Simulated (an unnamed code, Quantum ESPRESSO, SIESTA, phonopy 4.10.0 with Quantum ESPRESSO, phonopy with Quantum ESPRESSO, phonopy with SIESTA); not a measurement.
# N (P6_3/mmc): converging finite-displacement phonons

Wanted: convergence of finite-displacement phonons of N (P6_3/mmc).

Calculated with Quantum ESPRESSO 7.5; DFT LDA, plane waves, GBRV ultrasoft pseudopotentials (first level).

## Step 1: Starting point

The structure is hexagonal, space group P6_3/mmc (No. 194). The conventional cell has a = 4.167 Å, b = 4.167 Å, c = 7.006 Å, α = 90.00°, β = 90.00°, γ = 120.00°. Nearest to N lie 1 N at 1.11 Å.

Coordinates:

```cif
data_structure
_symmetry_space_group_name_H-M 'P6_3/mmc'
_symmetry_Int_Tables_number 194
_cell_length_a 4.1672
_cell_length_b 4.1672
_cell_length_c 7.0060
_cell_angle_alpha 90.000
_cell_angle_beta 90.000
_cell_angle_gamma 120.000
_cell_volume 105.37
loop_
_atom_site_label
_atom_site_type_symbol
_atom_site_symmetry_multiplicity
_atom_site_Wyckoff_symbol
_atom_site_fract_x
_atom_site_fract_y
_atom_site_fract_z
_atom_site_occupancy
N1 N 4 f 0.33333 0.66667 0.32893 1
```

## Step 2: A first look

A cheap run with smearing and empty bands tells whether the crystal has a gap, which sets the smearing width and the k meshes later on.

This step: DFT LDA, scalar-relativistic, plane waves, PAW; PAW set soft_1 (unnamed code).

input.yaml

```yaml
crystal:
  lattice:
    - [4.16723281, 0.0, 0.0]
    - [-2.08361641, 3.60892948, 0.0]
    - [0.0, 0.0, 7.00600351]
  atoms:
    - { symbol: "N", position: [0.33333333, 0.66666667, 0.32893004] }
    - { symbol: "N", position: [0.33333333, 0.66666667, 0.17106996] }
    - { symbol: "N", position: [0.66666667, 0.33333333, 0.82893004] }
    - { symbol: "N", position: [0.66666667, 0.33333333, 0.67106996] }
kpoints:
  mp_grid: { grid: [6, 6, 4] }
hamiltonian:
  xc: lda
  pseudopotentials: { kind: paw, paw: { folder: soft_1 }, xc_functional: pbe }
scf:
  occupations: { method: gaussian, width: 0.1 }
output:
  forces: true
  stress: true
  eigenvalues: true
```

Started as:

```console
$ dft run input.yaml --threads 2 --pin off --max-ram 5120MiB --backend cpu --events-out ev --progress --plain --runs-dir out
```

Numbers of over 12 decimals in the logs are rounded to 6 here.

What it wrote:

```text
Engine: dft, aarch64-unknown-linux-gnu
Pseudopotentials: kind: paw
Pseudopotential: N, paw, valence charge 5, recommended cutoff 420 eV (normal), soft_1/N.paw
Functional definition: SPW92
  exchange = slater_x
  correlation = pw_c
Crystal: 4 atoms, lattice volume = 105.365 Å³
Basis set: ecut = 420 eV, 2045 PW (Γ)
Bands: 14, of which v1, the nominal top of the filled ones, is band 10 counted from 1 (9 counted from 0)
Symmetry: 24 space group operations
Space group: P63/mmc (ITA 194), of the structure as read, at distance tolerance 4.7e-5 Å
k-points: 21 of 144
Non-local potential: N, projectors of the file, l = 0: 2, l = 1: 2, l = 2: 1
PAW form: soft (Blöchl's): semilocal exchange-correlation on the pseudo side does not see the compensation charge
PAW frozen core: N, regenerated for the run's functional, and the local potential with it (the file was generated under x = pbe(κ = 0.804, μ = 0.219515), c = pbe(β = 0.066725))
[...]
E_smearing   = -0.000000  (= −TS)
  E_closure    = -0.000000  (closes the sum)
  Σ components = -1494.441428   (vs F -1494.441428, Δ=0.00e0)
--- Forces (eV/Å), atoms counted from 1 ---
  atom   1  N     -0.00000000    -0.00000000    -1.74079087
  atom   2  N      0.00000000    -0.00000000     1.74079087
  atom   3  N     -0.00000000     0.00000000    -1.74079087
  atom   4  N      0.00000000     0.00000000     1.74079087
  max |Σ_I F_I| component: 4.44e-16 eV/Å
--- Stress (GPa, compression-positive) ---
       -0.336639      -0.000000      -0.000000
       -0.000000      -0.336639      -0.000000
       -0.000000      -0.000000      -6.435375
  P = ⅓ Tr σ = -2.3696 GPa (-23.696 kbar)
--- Band table (eV; the first three rows and the last of 21) ---
  k-point 0: bands = [... 6 lower, -7.8515, -7.8515, -7.3003, -6.1592, 1.4909, 1.4909, 1.9687, 1.9687]
  k-point 1: bands = [... 6 lower, -7.8665, -7.8665, -7.0911, -6.2998, 1.5564, 1.5564, 1.8937, 1.8937]
  k-point 2: bands = [... 6 lower, -7.9024, -7.9024, -6.6654, -6.6654, 1.7203, 1.7203, 1.7203, 1.7203]
  k-point 20: bands = [... 6 lower, -8.0658, -8.0658, -6.5890, -6.5890, 1.2979, 1.2979, 1.4294, 1.4294]
[key lines of the parts left out:]
SCF converged after 7 iterations
Free energy (F): -1494.441428 eV
Fermi energy:    -2.710607 eV
```

It took 0.76 s on 2 threads of Arm Neoverse V2, shared host; peak memory 0.29 GiB.

Numbers from this step:

| Item | Value |
| --- | --- |
| pressure | -2.370 GPa |
| gap on the k-mesh | 6.898 eV |
| volume per atom | 26.34 Å³ |

A gap of 6.9 eV opens on this mesh, so the crystal is taken as an insulator; the start stands at -2.4 GPa.

## Step 3: Relaxing the cell, Quantum ESPRESSO LDA

A level has its own equilibrium cell, which is sought here; levels that aren't relaxed below take the first one's cell. Plane waves with GBRV ultrasoft potentials: the basis doesn't move with the atoms and converges with the cutoff.

This step: DFT LDA, plane waves, GBRV ultrasoft pseudopotentials (Quantum ESPRESSO 7.5).

relax.py

```python
import os
import numpy as np
from ase.io import read, write
from ase.calculators.espresso import Espresso, EspressoProfile
from ase.constraints import FixSymmetry
from ase.optimize import BFGS
from ase.filters import FrechetCellFilter

def calculator(label):
    return Espresso(profile=EspressoProfile(command='mpirun -n 2 pw.x -nk 2', pseudo_dir=os.path.abspath('pseudo')), directory=label,
                    pseudopotentials={'N': 'N.upf'}, kpts=(6, 6, 4),
                    input_data=dict(ecutwfc=61.0, ecutrho=366.0, occupations='smearing', smearing='gaussian', degauss=0.002, conv_thr=1e-10,
                                    mixing_beta=0.7, electron_maxstep=200, tprnfor=True, tstress=True))

atoms = read('POSCAR')
atoms.set_constraint(FixSymmetry(atoms, symprec=1e-3))
atoms.calc = calculator('relax')
opt = BFGS(FrechetCellFilter(atoms), trajectory='relax.traj')
if not opt.run(fmax=0.002, steps=80):
    raise RuntimeError('relaxation not converged')
print('cell', atoms.cell.cellpar().round(4), 'volume per atom', round(atoms.get_volume() / len(atoms), 4))
```

POSCAR

```
N 
 1.0000000000000000
     4.1672328099999998    0.0000000000000000    0.0000000000000000
    -2.0836164099999999    3.6089294800000000    0.0000000000000000
     0.0000000000000000    0.0000000000000000    7.0060035100000002
 N  
   4
Direct
  0.3333333300000000  0.6666666700000000  0.3289300400000000
  0.3333333300000000  0.6666666700000000  0.1710699600000000
  0.6666666700000000  0.3333333300000000  0.8289300400000000
  0.6666666700000000  0.3333333300000000  0.6710699600000000
```

Started as:

```console
$ python relax.py
```

What it wrote:

```text
[banners, grids, parts of the stress and lines that vanish by symmetry left out]
[clock times left out]
Step          Energy          fmax
BFGS:    0    -1095.474388        0.681737
BFGS:    1    -1095.434566        2.664200
BFGS:    2    -1095.477950        0.119395
BFGS:    3    -1095.478198        0.102136
[...]
BFGS:   20    -1095.537219        0.005335
BFGS:   21    -1095.537152        0.001451
cell [  3.5024   3.5024   6.8094  90.      90.     120.    ] volume per atom 18.0851
```

Relaxation path:

```csv
step,energy less that of the first step (eV),largest force (eV/Å),volume (Å³)
1,0.0000,0.6817,105.37
2,0.0398,2.6688,105.14
3,-0.0036,0.0202,105.23
4,-0.0038,0.0110,105.14
5,-0.0104,0.6659,101.68
6,-0.0183,1.2533,96.09
7,-0.0283,1.7402,87.54
8,-0.0410,1.3198,83.62
9,-0.0532,0.0001,81.41
10,-0.0526,0.0382,79.65
11,-0.0528,0.0034,79.98
12,-0.0528,0.0078,79.98
13,-0.0530,0.1119,79.96
14,-0.0534,0.2199,79.72
15,-0.0550,0.4755,78.58
16,-0.0591,0.6559,75.99
17,-0.0602,0.3939,73.57
18,-0.0613,0.5246,74.37
19,-0.0618,0.4535,74.07
20,-0.0627,0.0083,72.21
21,-0.0628,0.0055,72.41
22,-0.0628,0.0015,72.34
```

```
     cell as run  before  after   change
           a (Å)   4.167  3.502  -16.0 %
           b (Å)   4.167  3.502  -16.0 %
           c (Å)   7.006  6.809   -2.8 %
volume (Å³/atom)   26.34  18.09  -31.3 %
```

The atoms that moved most (Å, as changes of fractional coordinates times the final cell):

```csv
atom,dx,dy,dz,length
N1,0.000,0.000,0.013,0.013
N2,0.000,0.000,-0.013,0.013
N3,0.000,0.000,0.013,0.013
N4,0.000,0.000,-0.013,0.013
```

Final coordinates:

```cif
data_structure
_symmetry_space_group_name_H-M 'P 1'
_symmetry_Int_Tables_number 1
_cell_length_a 3.5024
_cell_length_b 3.5024
_cell_length_c 6.8094
_cell_angle_alpha 90.000
_cell_angle_beta 90.000
_cell_angle_gamma 120.000
_cell_volume 72.34
loop_
_atom_site_label
_atom_site_type_symbol
_atom_site_fract_x
_atom_site_fract_y
_atom_site_fract_z
_atom_site_occupancy
N1 N 0.33333 0.66667 0.33088 1
N2 N 0.33333 0.66667 0.16912 1
N3 N 0.66667 0.33333 0.83088 1
N4 N 0.66667 0.33333 0.66912 1
```

Worked out from the results:

```yaml
volume_per_atom: 18.09 Å³
```

The cutoff is raised for this step, since the stress converges more slowly than the forces and a low one would shrink the cell.

## Step 4: Forces on displaced atoms, Quantum ESPRESSO LDA (own cell)

At the zone centre all cells move alike, so single atoms of the unit cell are moved, by 0.02 Å along the few directions that symmetry leaves unlike. A plane-wave run of another program serves as the yardstick of the series.

forces.py

```python
import os
import numpy as np
from ase.io import read, write
from ase.calculators.espresso import Espresso, EspressoProfile
from glob import glob

def calculator(label):
    return Espresso(profile=EspressoProfile(command='mpirun -n 2 pw.x -nk 2', pseudo_dir=os.path.abspath('pseudo')), directory=label,
                    pseudopotentials={'N': 'N.upf'}, kpts=(6, 6, 4),
                    input_data=dict(ecutwfc=45.0, ecutrho=270.0, occupations='smearing', smearing='gaussian', degauss=0.002, conv_thr=1e-10,
                                    mixing_beta=0.7, electron_maxstep=200, tprnfor=True, tstress=False))

forces = []
for name in sorted(glob('POSCAR-*')):
    atoms = read(name, format='vasp')
    atoms.calc = calculator(name.replace('POSCAR', 'disp'))
    forces.append(atoms.get_forces())
    print(name, 'energy', round(atoms.get_potential_energy(), 6), 'eV  largest force', round(float(abs(forces[-1]).max()), 5), 'eV/A', flush=True)
np.save('forces.npy', np.array(forces))
```

POSCAR

```
N 
 1.0000000000000000
     3.5024316842845731    0.0000000000000000    0.0000000000000000
    -1.7512158171422867    3.0331948280437175    0.0000000000000000
     0.0000000000000000    0.0000000000000000    6.8094418999999995
 N  
   4
Direct
  0.3333333333333333  0.6666666666666666  0.3308808000000000
  0.3333333333333333  0.6666666666666666  0.1691192000000000
  0.6666666666666666  0.3333333333333333  0.8308808000000000
  0.6666666666666666  0.3333333333333333  0.6691192000000001
```

displace.py

```python
import phonopy
from phonopy.interface.calculator import read_crystal_structure, write_supercells_with_displacements

cell, info = read_crystal_structure('POSCAR', interface_mode='vasp')
ph = phonopy.Phonopy(cell, supercell_matrix=[1, 1, 1], primitive_matrix='P')
ph.generate_displacements(distance=0.02)
write_supercells_with_displacements('vasp', ph.supercell, ph.supercells_with_displacements)
ph.save('phonopy_disp.yaml')
print(len(ph.supercells_with_displacements), 'displaced supercells of', len(ph.supercell), 'atoms')
```

Started as:

```console
$ python displace.py
$ python forces.py
```

What it wrote:

```text
POSCAR-001 energy -1095.485102 eV  largest force 2.4888 eV/A
POSCAR-002 energy -1095.482808 eV  largest force 2.85479 eV/A
```

The largest force components lie between 2.5 and 2.9 eV/Å. The forces are taken at 45 Ry, well under the cutoff of the relaxation, so they carry a larger basis error.

## Step 5: From forces to phonons, Quantum ESPRESSO LDA (own cell)

Forces over shifts give the constants, symmetry fills in the rest, and the drift of the forces is removed so that the acoustic modes vanish at Γ.

phonons.py

```python
import numpy as np
import phonopy

ph = phonopy.load('phonopy_disp.yaml', produce_fc=False, is_nac=False)
f = np.load('forces.npy')
ph.forces = f - f.mean(axis=1, keepdims=True)
ph.produce_force_constants()
ph.symmetrize_force_constants()
ph.run_qpoints([[0, 0, 0]])
print('THz', np.round(ph.qpoints.frequencies[0], 3))
ph.set_irreps([0, 0, 0], degeneracy_tolerance=0.05)
ph.show_irreps()
```

Started as:

```console
$ python phonons.py
```

What it wrote:

```text
THz [-3.421 -3.421 -0.    -0.     0.     1.998  1.998  2.53   2.53   2.926
 72.346 72.404]

-------------------------------
  Irreducible representations
-------------------------------
q-point: [0. 0. 0.]
Point group: 6/mmm
Point group at q-point: 6/mmm

Original rotation matrices:

     1         2         3         4         5         6
 --------  --------  --------  --------  --------  --------
  1  0  0  -1  0  0   1 -1  0  -1  1  0   0 -1  0   0  1  0
  0  1  0   0 -1  0   1  0  0  -1  0  0   1 -1  0  -1  1  0
  0  0  1   0  0 -1   0  0  1   0  0 -1   0  0  1   0  0 -1

     7         8         9        10        11        12
 --------  --------  --------  --------  --------  --------
 -1  0  0   1  0  0  -1  1  0   1 -1  0   0  1  0   0 -1  0
  0 -1  0   0  1  0  -1  0  0   1  0  0  -1  1  0   1 -1  0
  0  0  1   0  0 -1   0  0  1   0  0 -1   0  0  1   0  0 -1

    13        14        15        16        17        18
 --------  --------  --------  --------  --------  --------
  0 -1  0   0  1  0  -1  0  0   1  0  0  -1  1  0   1 -1  0
 -1  0  0   1  0  0  -1  1  0   1 -1  0   0  1  0   0 -1  0
  0  0 -1   0  0  1   0  0 -1   0  0  1   0  0 -1   0  0  1

    19        20        21        22        23        24
 --------  --------  --------  --------  --------  --------
  0  1  0   0 -1  0   1  0  0  -1  0  0   1 -1  0  -1  1  0
  1  0  0  -1  0  0   1 -1  0  -1  1  0   0 -1  0   0  1  0
  0  0 -1   0  0  1   0  0 -1   0  0  1   0  0 -1   0  0  1

Transformation matrix:

 1.000  0.000  0.000
 0.000  1.000  0.000
 0.000  0.000  1.000

Rotation matrices after transformation matrix:

     E         i        C6        S3        C3        S6
 --------  --------  --------  --------  --------  --------
  1  0  0  -1  0  0   1 -1  0  -1  1  0   0 -1  0   0  1  0
  0  1  0   0 -1  0   1  0  0  -1  0  0   1 -1  0  -1  1  0
  0  0  1   0  0 -1   0  0  1   0  0 -1   0  0  1   0  0 -1

    C2        sgh       C3        S6        C6        S3
 --------  --------  --------  --------  --------  --------
 -1  0  0   1  0  0  -1  1  0   1 -1  0   0  1  0   0 -1  0
  0 -1  0   0  1  0  -1  0  0   1  0  0  -1  1  0   1 -1  0
  0  0  1   0  0 -1   0  0  1   0  0 -1   0  0  1   0  0 -1

   C2''       sgv       C2'       sgd      C2''       sgv
 --------  --------  --------  --------  --------  --------
  0 -1  0   0  1  0  -1  0  0   1  0  0  -1  1  0   1 -1  0
 -1  0  0   1  0  0  -1  1  0   1 -1  0   0  1  0   0 -1  0
  0  0 -1   0  0  1   0  0 -1   0  0  1   0  0 -1   0  0  1

    C2'       sgd      C2''       sgv       C2'       sgd
 --------  --------  --------  --------  --------  --------
  0  1  0   0 -1  0   1  0  0  -1  0  0   1 -1  0  -1  1  0
  1  0  0  -1  0  0   1 -1  0  -1  1  0   0 -1  0   0  1  0
  0  0 -1   0  0  1   0  0 -1   0  0  1   0  0 -1   0  0  1

Character table:

  1 (  -3.421): E2u
    ( 2,   0.0) ( 2, 180.0) ( 1, 180.0) ( 1,   0.0) ( 1, 180.0) ( 1,   0.0)
    ( 2,   0.0) ( 2, 180.0) ( 1, 180.0) ( 1,   0.0) ( 1, 180.0) ( 1,   0.0)
    ( 0,   0.0) ( 0,   0.0) ( 0,   0.0) ( 0,   0.0) ( 0,   0.0) ( 0,   0.0)
    ( 0,   0.0) ( 0,   0.0) ( 0,   0.0) ( 0,   0.0) ( 0,   0.0) ( 0,   0.0)

  3 (  -0.000): Not found. Try adjusting tolerance value in IRREPS.
    ( 3,   0.0) ( 3, 180.0) ( 2,   0.0) ( 2, 180.0) ( 0,   0.0) ( 0,   0.0)
    ( 1, 180.0) ( 1,   0.0) ( 0,   0.0) ( 0,   0.0) ( 2,   0.0) ( 2, 180.0)
    ( 1, 180.0) ( 1,   0.0) ( 1, 180.0) ( 1,   0.0) ( 1, 180.0) ( 1,   0.0)
    ( 1, 180.0) ( 1,   0.0) ( 1, 180.0) ( 1,   0.0) ( 1, 180.0) ( 1,   0.0)

  6 (   1.998): E1g
    ( 2,   0.0) ( 2,   0.0) ( 1,   0.0) ( 1,   0.0) ( 1, 180.0) ( 1, 180.0)
    ( 2, 180.0) ( 2, 180.0) ( 1, 180.0) ( 1, 180.0) ( 1,   0.0) ( 1,   0.0)
    ( 0,   0.0) ( 0,   0.0) ( 0,   0.0) ( 0,   0.0) ( 0,   0.0) ( 0,   0.0)
    ( 0,   0.0) ( 0,   0.0) ( 0,   0.0) ( 0,   0.0) ( 0,   0.0) ( 0,   0.0)

  8 (   2.530): E2g
    ( 2,   0.0) ( 2,   0.0) ( 1, 180.0) ( 1, 180.0) ( 1, 180.0) ( 1, 180.0)
    ( 2,   0.0) ( 2,   0.0) ( 1, 180.0) ( 1, 180.0) ( 1, 180.0) ( 1, 180.0)
    ( 0,   0.0) ( 0,   0.0) ( 0,   0.0) ( 0,   0.0) ( 0,   0.0) ( 0,   0.0)
    ( 0,   0.0) ( 0,   0.0) ( 0,   0.0) ( 0,   0.0) ( 0,   0.0) ( 0,   0.0)

 10 (   2.926): B1g
[...]
11 (  72.346): A1g
    ( 1,   0.0) ( 1,   0.0) ( 1,   0.0) ( 1,   0.0) ( 1,   0.0) ( 1,   0.0)
    ( 1,   0.0) ( 1,   0.0) ( 1,   0.0) ( 1,   0.0) ( 1,   0.0) ( 1,   0.0)
    ( 1,   0.0) ( 1,   0.0) ( 1,   0.0) ( 1,   0.0) ( 1,   0.0) ( 1,   0.0)
    ( 1,   0.0) ( 1,   0.0) ( 1,   0.0) ( 1,   0.0) ( 1,   0.0) ( 1,   0.0)

 12 (  72.404): B2u
    ( 1,   0.0) ( 1, 180.0) ( 1, 180.0) ( 1,   0.0) ( 1,   0.0) ( 1, 180.0)
    ( 1, 180.0) ( 1,   0.0) ( 1,   0.0) ( 1, 180.0) ( 1, 180.0) ( 1,   0.0)
    ( 1,   0.0) ( 1, 180.0) ( 1, 180.0) ( 1,   0.0) ( 1,   0.0) ( 1, 180.0)
    ( 1, 180.0) ( 1,   0.0) ( 1,   0.0) ( 1, 180.0) ( 1, 180.0) ( 1,   0.0)
```

Numbers from this step:

```
highest optical zone-centre mode (no LO-TO term) : 2415 cm⁻¹
lowest optical zone-centre mode                  : -114.1 cm⁻¹
```

No LO-TO term; unit eigenvectors of the mass-weighted matrix. Modes at Γ (negative means imaginary):

| mode | frequency (cm⁻¹) |
| --- | --- |
| 1 | -114.1 |
| 2 | -114.1 |
| 3 | 0.0 |
| 4 | 0.0 |
| 5 | 0.0 |
| 6 | 66.7 |
| 7 | 66.7 |
| 8 | 84.4 |
| 9 | 84.4 |
| 10 | 97.6 |
| 11 | 2413.2 |
| 12 | 2415.2 |

Displacements in mode 1 (-114.1 cm⁻¹), the largest set to 1:
```
N1  -1.00  0.27  0.00
N2   1.00 -0.27  0.00
N3   1.00 -0.27  0.00
N4  -1.00  0.27  0.00
```

Displacements in mode 9 (84.4 cm⁻¹), the largest set to 1:
```
N1   1.00 -0.27  0.00
N2   1.00 -0.27  0.00
N3  -1.00  0.27  0.00
N4  -1.00  0.27  0.00
```

The lowest optical mode at Γ is imaginary, 114i cm⁻¹.

## Step 6: Forces on displaced atoms, basis TZP

Each added shell lets the density follow the moving atom better, at a higher cost. Strictly confined atomic orbitals (TZP) keep the basis small; forces then carry an error of the basis and a ripple from the real-space grid.

This step: DFT LDA, numerical atomic orbitals (TZP), PseudoDojo norm-conserving pseudopotentials converted to PSML (SIESTA 5.4.2).

forces.py

```python
import os
import numpy as np
from ase.io import read, write
from ase.units import Rydberg
from ase.calculators.siesta import Siesta
from ase.calculators.siesta.parameters import Species
from glob import glob

def calculator(label):
    return Siesta(label='siesta', directory=label, command='mpirun -n 2 siesta < PREFIX.fdf > PREFIX.out', xc='PW92', basis_set='TZP',
                  energy_shift=0.02 * Rydberg, mesh_cutoff=800 * Rydberg, spin='non-polarized', pseudo_path=os.path.abspath('pseudo'), symlink_pseudos=True,
                  species=[Species(symbol=e, basis_set='TZP', pseudopotential=e + '.psml') for e in ['N']],
                  fdf_arguments={'kgrid.MonkhorstPack': ['6 0 0 0.0', '0 6 0 0.0', '0 0 4 0.0'], 'SCF.DM.Tolerance': 1e-6, 'MaxSCFIterations': 200, 'SCF.MustConverge': True,
                                 'ElectronicTemperature': '0.01 eV', 'SCF.Mixer.Weight': 0.2, 'SCF.Mixer.History': 8, 'Diag.ParallelOverK': True,
                                 'Grid.CellSampling': ['0.5 0.5 0.0', '0.5 0.0 0.5', '0.0 0.5 0.5']})

forces = []
for name in sorted(glob('POSCAR-*')):
    atoms = read(name, format='vasp')
    atoms.calc = calculator(name.replace('POSCAR', 'disp'))
    forces.append(atoms.get_forces())
    print(name, 'energy', round(atoms.get_potential_energy(), 6), 'eV  largest force', round(float(abs(forces[-1]).max()), 5), 'eV/A', flush=True)
np.save('forces.npy', np.array(forces))
```

POSCAR is that of step 4.

displace.py is that of step 4.

Started as:

```console
$ python displace.py
$ python forces.py
```

What it wrote:

```text
POSCAR-001 energy -1122.881446 eV  largest force 1.82484 eV/A
POSCAR-002 energy -1122.814832 eV  largest force 4.78591 eV/A
```

The largest force components lie between 1.8 and 4.8 eV/Å.

(Part 1 of 3 ends here.)

[Host names and launcher messages were left out of these logs when they were recorded.]

[Logs are printed without paths, hosts, clocks, repeated set-up lines and the standing remarks that a program may print on its own settings, such as how far it seeks lower states.]

[Hosts, paths, dates, database ids (printed as entryN), source tags and the programs' standing remarks are cut or masked in the printed files.]
